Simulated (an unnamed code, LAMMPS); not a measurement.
**What do other settings change for glassy 79SiO2-5MgO-5Li2O-5ZnO-7MnO (mol %) (119 atoms)?**

Density of this cell: 2.62 g/cm³. The cell holds 119 atoms: 33 Si, 2 Mg, 4 Li, 2 Zn, 3 Mn and 75 O. Its edges and angles: a = 11.663 Å, b = 11.663 Å, c = 11.663 Å, α = 90.0°, β = 90.0°, γ = 90.0°. 119 atoms (33 Si, 2 Mg, 4 Li, 2 Zn, 3 Mn, 75 O) placed at random at 2.46 g/cm³, melted at 4000 K for 10 ps at fixed volume with the Morse and Coulomb pair potential with partial charges (Pedone, Malavasi, Menziani, Cormack and Segre, J. Phys. Chem. B 110, 11780 (2006)). Quenched from 4000 K to 300 K at 50 K/ps and fixed volume, held 10 ps at zero pressure, then minimised at fixed cell.

Geometry: as in the input.

Reference run: Kohn-Sham DFT, PBE, PAW (set soft_2), plane waves (unnamed code), cutoff 420 eV, Γ point, gaussian smearing of 0.025 eV, spin polarised, started with 2 moments up and 1 down in a pattern of our own, ending at 5.0 μB in the cell.

| Item | Value |
| --- | --- |
| r.m.s. force component | 0.9332 eV/Å |
| pressure | 4.784 GPa |
| gap (highest filled to lowest empty level) | 1.974 eV |
| SCF cycles | 16 |
| time | 47 s on 8 threads of Arm Neoverse V2, shared host |

Variants, in no order:
A. cutoff 200 eV
B. functional PBEsol
C. functional r2SCAN (500 eV)
D. dispersion D3(BJ)+ATM
E. own harder PAW set (930 eV)

Q: Order the variants from the smallest to the largest r.m.s. change of the forces.

E, D, B, C, A.

| variant | Δ force, r.m.s. (meV/Å) | share of r.m.s. force (%) |
| --- | --- | --- |
| E. own harder PAW set (930 eV) | 4.81 | 0.515 |
| D. dispersion D3(BJ)+ATM | 9.27 | 0.993 |
| B. functional PBEsol | 60.1 | 6.44 |
| C. functional r2SCAN (500 eV) | 134 | 14.4 |
| A. cutoff 200 eV | 261 | 27.9 |

The run was spin polarised, started with 2 moments up and 1 down in a pattern of our own, ending at 5.0 μB in the cell; that starting order needn't be the real material's, and it bears on forces, charges and levels. Without a Hubbard term or exact exchange, open shells on Mn are likely too delocalised.

[Hosts, paths, dates, database ids (printed as entryN), source tags and the programs' standing remarks are cut or masked in the printed files.]
